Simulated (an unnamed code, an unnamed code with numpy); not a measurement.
# Band extrema and thermoelectric coefficients of Si (3C polytype, cell built by hand), part 3 of 3

Wanted: the gap, valleys, effective masses and constant-relaxation-time transport of Si (3C polytype, cell built by hand).

unnamed code; DFT r2SCAN, scalar-relativistic, plane waves, PAW; PAW set soft_1.

So far. Step 5 (Band mesh and path): The path shows an indirect gap of 0.78 eV (valence top at Γ, conduction bottom between Γ and X). The least direct gap is 2.74 eV. Step 8 (Curvature at the band edges): The refined gap is 0.771 eV, 41 meV under the value on the ground-state mesh, which misses an extremum. The valence top is threefold here, which spin–orbit coupling would split.

### 9. Boltzmann transport at constant relaxation time (continued)

Rigid bands, constant relaxation time; rows that the mesh does not resolve are left out; x, y and z agree. Transport, by row, the first 40 of 48 rows:

| T (K) | doping (cm^-3, + holes) | mu - E_VBM (eV) | S x (uV/K) | sigma/tau x (1/(Ω m s)) | kappa_e/tau x (W/(m K s)) | S² sigma/tau x (W/(m K² s)) | R_H, B along z (cm³/C) | Lorenz number (1e-8 V²/K²) | conductivity mass (m_e) | minority/majority carriers | mean S with tau ~ 1/DOS (uV/K) |
| --- | --- | --- | --- | --- | --- | --- | --- | --- | --- | --- | --- |
| 300 | -1.00e21 | 1.041 | -46.1 | 8.15e19 | 5.77e14 | 1.73e11 | -0.00397 | 2.36 | 0.346 | 7.00e-20 | -30 |
| 300 | -3.00e20 | 0.9071 | -78.7 | 2.70e19 | 1.90e14 | 1.67e11 | -0.016 | 2.34 | 0.313 | 4.10e-17 | -34.7 |
| 300 | -1.00e20 | 0.8325 | -132.9 | 9.67e18 | 6.07e13 | 1.71e11 | -0.0527 | 2.09 | 0.292 | 2.20e-15 | -91.3 |
| 300 | -3.00e19 | 0.782 | -220.7 | 2.98e18 | 1.70e13 | 1.45e11 | -0.179 | 1.91 | 0.284 | 5.20e-14 | -178.8 |
| 300 | -1.00e19 | 0.7478 | -310.9 | 9.99e17 | 5.52e12 | 9.66e10 | -0.539 | 1.84 | 0.282 | 5.90e-13 | -267.7 |
| 300 | -3.00e18 | 0.7146 | -413.1 | 3.00e17 | 1.64e12 | 5.13e10 | -1.8 | 1.82 | 0.281 | 7.10e-12 | -369.2 |
| 300 | -1.00e18 | 0.6857 | -507.4 | 1.00e17 | 5.44e11 | 2.58e10 | -5.4 | 1.81 | 0.281 | 6.50e-11 | -463.2 |
| 300 | -1.00e17 | 0.6259 | -705.6 | 1.00e16 | 5.43e10 | 4.99e9 | -54 | 1.81 | 0.281 | 6.60e-9 | -661.3 |
| 300 | 1.00e17 | 0.1388 | 715.1 | 9.36e15 | 6.06e10 | 4.79e9 | 62.2 | 2.16 | 0.301 | 6.60e-9 | 622.9 |
| 300 | 1.00e18 | 0.0789 | 517.1 | 9.38e16 | 6.05e11 | 2.51e10 | 6.21 | 2.15 | 0.3 | 6.50e-11 | 425.1 |
| 300 | 3.00e18 | 0.0498 | 423.5 | 2.82e17 | 1.82e12 | 5.06e10 | 2.06 | 2.14 | 0.299 | 7.00e-12 | 331.7 |
| 300 | 1.00e19 | 0.0161 | 323.1 | 9.52e17 | 6.02e12 | 9.94e10 | 0.609 | 2.11 | 0.296 | 5.70e-13 | 232.9 |
| 300 | 3.00e19 | -0.0187 | 236.8 | 2.92e18 | 1.77e13 | 1.64e11 | 0.197 | 2.02 | 0.29 | 4.90e-14 | 154.4 |
| 300 | 1.00e20 | -0.0669 | 149.1 | 9.88e18 | 5.58e13 | 2.19e11 | 0.0551 | 1.88 | 0.285 | 2.30e-15 | 102.7 |
| 300 | 3.00e20 | -0.1371 | 73.6 | 2.85e19 | 1.76e14 | 1.54e11 | 0.0169 | 2.06 | 0.297 | 5.10e-17 | 58.1 |
| 300 | 1.00e21 | -0.3028 | 32.5 | 8.04e19 | 5.86e14 | 8.51e10 | 0.00464 | 2.43 | 0.351 | 2.50e-20 | 14.4 |
| 600 | -1.00e21 | 1.032 | -86.7 | 8.11e19 | 1.10e15 | 6.10e11 | -0.00397 | 2.25 | 0.347 | 1.60e-10 | -53.5 |
| 600 | -3.00e20 | 0.8851 | -146.8 | 2.62e19 | 3.43e14 | 5.63e11 | -0.0153 | 2.19 | 0.323 | 9.30e-9 | -88.5 |
| 600 | -1.00e20 | 0.7966 | -220.6 | 9.10e18 | 1.14e14 | 4.43e11 | -0.049 | 2.08 | 0.31 | 1.60e-7 | -159.9 |
| 600 | -3.00e19 | 0.7218 | -316.2 | 2.78e18 | 3.37e13 | 2.78e11 | -0.167 | 2.02 | 0.304 | 2.20e-6 | -255.8 |
| 600 | -1.00e19 | 0.6613 | -408.5 | 9.32e17 | 1.12e13 | 1.55e11 | -0.505 | 2 | 0.303 | 2.10e-5 | -348.2 |
| 600 | -3.00e18 | 0.5977 | -511 | 2.80e17 | 3.46e12 | 7.31e10 | -1.68 | 2.06 | 0.302 | 2.40e-4 | -450.7 |
| 600 | -1.00e18 | 0.5406 | -601.9 | 9.38e16 | 1.49e12 | 3.40e10 | -5.02 | 2.65 | 0.301 | 0.0022 | -541.6 |
| 600 | -1.00e17 | 0.4301 | -551.6 | 1.28e16 | 2.90e12 | 3.90e9 | -26.3 | 37.7 | - | 0.16 | -493.1 |
| 600 | 1.00e17 | 0.3343 | 556.4 | 1.29e16 | 2.86e12 | 4.00e9 | 29.6 | 36.9 | - | 0.16 | 524 |
| 600 | 1.00e18 | 0.2238 | 602.5 | 9.48e16 | 1.33e12 | 3.44e10 | 5.41 | 2.34 | 0.298 | 0.0022 | 540.3 |
| 600 | 3.00e18 | 0.1667 | 511.5 | 2.83e17 | 2.99e12 | 7.41e10 | 1.82 | 1.76 | 0.298 | 2.40e-4 | 449.3 |
| 600 | 1.00e19 | 0.1031 | 408.6 | 9.44e17 | 9.60e12 | 1.58e11 | 0.543 | 1.7 | 0.299 | 2.10e-5 | 348 |
| 600 | 3.00e19 | 0.0426 | 315.3 | 2.83e18 | 2.88e13 | 2.81e11 | 0.18 | 1.69 | 0.299 | 2.20e-6 | 259 |
| 600 | 1.00e20 | -0.0319 | 215.4 | 9.37e18 | 9.72e13 | 4.35e11 | 0.0525 | 1.73 | 0.301 | 1.60e-7 | 170.9 |
| 600 | 3.00e20 | -0.1225 | 130.4 | 2.71e19 | 3.09e14 | 4.61e11 | 0.0167 | 1.9 | 0.312 | 9.00e-9 | 99 |
| 600 | 1.00e21 | -0.2946 | 65.4 | 7.98e19 | 1.09e15 | 3.42e11 | 0.00469 | 2.28 | 0.353 | 9.70e-11 | 35.1 |
| 900 | -1.00e21 | 1.015 | -121.8 | 8.06e19 | 1.57e15 | 1.20e12 | -0.00391 | 2.16 | 0.35 | 3.20e-7 | -79 |
| 900 | -3.00e20 | 0.8503 | -197.4 | 2.54e19 | 4.80e14 | 9.90e11 | -0.0145 | 2.1 | 0.333 | 8.90e-6 | -135.5 |
| 900 | -1.00e20 | 0.7409 | -280 | 8.69e18 | 1.62e14 | 6.82e11 | -0.0457 | 2.07 | 0.324 | 1.10e-4 | -213.6 |
| 900 | -3.00e19 | 0.6385 | -377.3 | 2.64e18 | 5.40e13 | 3.76e11 | -0.154 | 2.27 | 0.32 | 0.0014 | -309.7 |
| 900 | -1.00e19 | 0.5515 | -455.1 | 9.04e17 | 3.36e13 | 1.87e11 | -0.445 | 4.13 | 0.316 | 0.012 | -386.9 |
| 900 | -3.00e18 | 0.4655 | -431 | 3.33e17 | 5.30e13 | 6.18e10 | -0.971 | 17.7 | - | 0.11 | -362.1 |
| 900 | -1.00e18 | 0.4138 | -227.9 | 2.20e17 | 7.49e13 | 1.15e10 | -0.666 | 37.7 | - | 0.43 | -167 |
| 900 | -1.00e17 | 0.3841 | -26.2 | 2.03e17 | 8.07e13 | 1.39e8 | 0.0594 | 44.2 | - | 0.92 | 17.5 |

Mean of the diagonal. Table of Seebeck coefficient by p-type doping:

| p-type doping (cm^-3) | 300 K (μV/K) | 600 K (μV/K) | 900 K (μV/K) |
| --- | --- | --- | --- |
| 1.0e17 | 715 | 556 | 23.5 |
| 1.0e18 | 517 | 602 | 223 |
| 3.0e18 | 424 | 512 | 420 |
| 1.0e19 | 323 | 409 | 439 |
| 3.0e19 | 237 | 315 | 360 |
| 1.0e20 | 149 | 215 | 261 |
| 3.0e20 | 73.6 | 130 | 173 |
| 1.0e21 | 32.5 | 65.4 | 96 |

Density of states against energy, zero at the valence-band maximum; read off at these points:

| energy (eV) | density of states (states/eV/cell) |
| --- | --- |
| -1.50 | 1.13 |
| -1.46 | 1.15 |
| -1.40 | 1.08 |
| -1.30 | 1.13 |
| -1.20 | 0.811 |
| -1.10 | 0.732 |
| -1.00 | 0.606 |
| -0.90 | 0.529 |
| -0.80 | 0.458 |
| -0.70 | 0.359 |
| -0.60 | 0.345 |
| -0.50 | 0.321 |
| -0.40 | 0.264 |
| -0.30 | 0.216 |
| -0.20 | 0.164 |
| -0.10 | 0.145 |
| 0.00 | 0.008 |
| 0.10 | 0 |
| 0.20 | 0 |
| 0.30 | 0 |
| 0.40 | 0 |
| 0.50 | 0 |
| 0.60 | 0 |
| 0.70 | 0 |
| 0.80 | 0.056 |
| 0.90 | 0.125 |
| 1.00 | 0.27 |
| 1.10 | 0.312 |
| 1.20 | 0.350 |
| 1.30 | 0.458 |
| 1.40 | 0.458 |
| 1.50 | 0.503 |
| 1.60 | 0.584 |
| 1.70 | 0.609 |
| 1.80 | 0.678 |
| 1.90 | 0.802 |
| 2.00 | 0.917 |
| 2.10 | 0.963 |
| 2.20 | 1.02 |
| 2.22 | 1.14 |

The hot, lightly doped rows show conduction by both carriers. Its onset is set by the gap, which a semilocal level does not get right.

Settings: bands on 18×18×18 points, 1247 star functions (5 a point), sums on 108×108×108; no shift of the gap.

The thermal density-of-states mass of electrons, 1.1 mₑ, agrees with 1.1 mₑ from the curvature and the valley count.

### 10. Summary of results

```json
{
  "gap": "0.771 eV, indirect",
  "valence-band maximum": "Γ",
  "conduction-band minimum": "Γ–X at 0.84",
  "electron masses (mₑ)": "0.191, 0.191, 0.934",
  "electron valleys": "6",
  "hole masses along [100], from the top branch down (mₑ)": "0.252, 0.252, 0.172",
  "hole masses along [111], from the top branch down (mₑ)": "0.63, 0.63, 0.0947",
  "Seebeck coefficient at 300 K, n-type 1e19 cm⁻³ (x, y, z)": "-311, -311, -311 µV/K",
  "Seebeck coefficient at 300 K, p-type 1e19 cm⁻³ (x, y, z)": "323, 323, 323 µV/K"
}
```

Si (3C polytype, cell built by hand) has an indirect gap of 0.77 eV at this level, from Γ to Γ–X at 0.84, with conductivity masses of 0.26 mₑ (from the curvature) for electrons and 0.3 mₑ (thermal average) for holes. The conduction valley is strongly anisotropic: its heaviest mass is 4.9 times its lightest. The valence top is 3-fold degenerate, so holes have several branches whose masses depend on direction. At 1e20 cm⁻³ and 300 K the power factor over τ is larger for holes, by a factor of 1.3; equal relaxation times are assumed, which favours heavy bands. At low doping and high temperature, carriers excited across this gap cut the Seebeck coefficient and raise the Lorenz number. Between 1e17 and 1e18 cm⁻³ the Seebeck coefficient of holes falls by 198 µV/K, the (k/e) ln 10 = 198 µV/K a decade of a non-degenerate gas. At 300 K and 1e18 cm⁻³ the holes give a Lorenz number of 2.15e-8 V²/K², against 1.86e-8 for one parabolic band: non-parabolic or further bands raise it, and so does an edge that the interpolation resolves poorly, so the value is rough. Semilocal functionals usually give gaps that are too small, and light masses that are too light along with them. Without spin–orbit coupling the valence top is threefold; the coupling would split off one band and change the heavy-hole masses. The PAW files were made for PBE, whichever functional acts on the valence electrons. The cell was built by hand with ideal stacking and relaxed free-standing, without a substrate.

Comparison with the measured values:

| quantity | measured | r2SCAN |
| --- | --- | --- |
| lattice constant a (Å) | 5.431 | 5.444 (+0.2 %) |
| band gap (least gap) (eV) | 1.12 | 0.77 (-0.35 eV) |

Measured values from pmc:9142567 (2022) and pmc:6179974 (2018).

Verdict: The lattice constant a is off by +0.2 %: good agreement. The band gap is off by -0.35 eV: fair agreement. Local and semilocal functionals usually give gaps below the measured ones. An optical gap can lie under the band gap by the exciton's binding. Zero-point and thermal motion shift the measured gap. The grades are ours: good and fair within 0.7 and 1.5 % for the lattice constant a. For lattice constants the calculation has a static lattice, without zero-point motion or thermal expansion.

Measured cost of this study's runs, whether or not they are used above (unnamed code, r2SCAN, Si, 2 atoms, cutoff 500 eV), all on 4 threads of Intel Xeon at 2.50GHz (Skylake/Cascade Lake), shared host:

| run | k-mesh | dense mesh | runs | wall time |
| --- | --- | --- | --- | --- |
| SCF | 6×6×6 | – | 1 | 1.4 s |
| cell relaxation | 8×8×8 | – | 2 | 3.2 to 5.7 s each |
| SCF, dense-mesh levels and bands, from a saved state | 8×8×8 | 18×18×18 | 1 | 4.7 s |
| SCF and states at listed k-points, from a saved state | 8×8×8 | – | 3 | 2.2 to 3.2 s each |

Each time is that of one step. Some steps read the files of earlier runs, which need not all be listed here.

[Launcher and loader lines and one remark on files are left out of these logs.]

[Logs are printed without paths, hosts, clocks, repeated set-up lines and the standing remarks that a program may print on its own settings, such as how far it seeks lower states.]

[Hosts, paths, dates, database ids (printed as entryN), source tags and the programs' standing remarks are cut or masked in the printed files.]
